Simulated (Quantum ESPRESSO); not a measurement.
## YCo5: energy over the lowest, ferro +++++ against volume, fitted and tested on a withheld row

System: YCo5, 1 Y and 5 Co in the cell, space group P6/mmm. From the study “How volume moves the moments of YCo5”.

Method: PBE; plane waves with GBRV 1.5 PBE potentials (Quantum ESPRESSO 7.5). Settings shared by all rows: cutoff 544.23 eV, 8×8×8 k-mesh, fermi-dirac occupations, smearing width 0.05 eV. Dashes mark runs that did not finish or were not started for lack of time.

Computed values, one withheld:

```
volume (factor)  energy over the lowest, ferro +++++ (meV an atom)
           0.92                                              31.50
           0.96                                               3.82
              1                                               0.00
           1.04                                                  ?
           1.08                                              47.59
```

**Question.** Fit the rows given and predict the energy over the lowest, ferro +++++ at volume = 1.04 factor.

**Law.** Energy against volume follows the Birch–Murnaghan form, which is a polynomial in the Eulerian strain: second order (which fixes B′ at 4), a parabola in t = (V/1)^(−2/3) − 1. In symbols, E = c0 + c1 t + c2 t², with energy over the lowest, ferro +++++ in meV an atom.

**Fit.** Least squares on 4 rows gives c0 = 0.025004, c1 = -250.148 and c2 = 14012.3.

```
volume (factor)          t  computed     fit  computed − fit
           0.92   0.057162     31.50  31.511          -0.011
           0.96   0.027588      3.82   3.789           0.031
              1          0      0.00   0.025          -0.025
           1.08  -0.050013     47.59  47.585           0.005
```

The slope vanishes at t = 0.008926, so the minimum lies at V = 1 × (1 + t)^(−3/2) = 0.9868. That is the minimum of this magnetic state alone.

Shape and fractional positions are held, so this modulus can lie above that of a cell free to relax.

**Prediction.** At volume = 1.04 factor, t = -0.025808, so the law predicts 15.814 meV an atom. The computed value is 15.77 meV an atom, 0.044 below the prediction. The row lies between fitted rows, so this is an interpolation.

Measured cost of this study's runs, whether or not they are used above (Quantum ESPRESSO's pw.x, YCo5, 6 atoms, k-mesh 8×8×8, cutoff 544.2 eV), all on 4 MPI ranks of Intel Xeon at 2.50GHz (Skylake/Cascade Lake), shared host:

| run | level | runs | wall time |
| --- | --- | --- | --- |
| SCF | PBE, spin-polarised | 5 | 3.7 to 4.2 min each |
| SCF (stopped at its time limit) | PBE, spin-polarised | 5 | 29 to 45 min each |
| SCF | PBE | 4 | 1.7 to 1.9 min each |

[Logs and program files are shortened in this print: banners, set-up blocks, solver, clock and traceback lines can be left out without a mark of their own.]

[Logs are printed without paths, hosts, clocks, repeated set-up lines and the standing remarks that a program may print on its own settings, such as how far it seeks lower states.]

[Hosts, paths, dates, database ids (printed as entryN), source tags and the programs' standing remarks are cut or masked in the printed files.]

[Where a cell is said to come from a database of computed structures, the database is the Materials Project.]
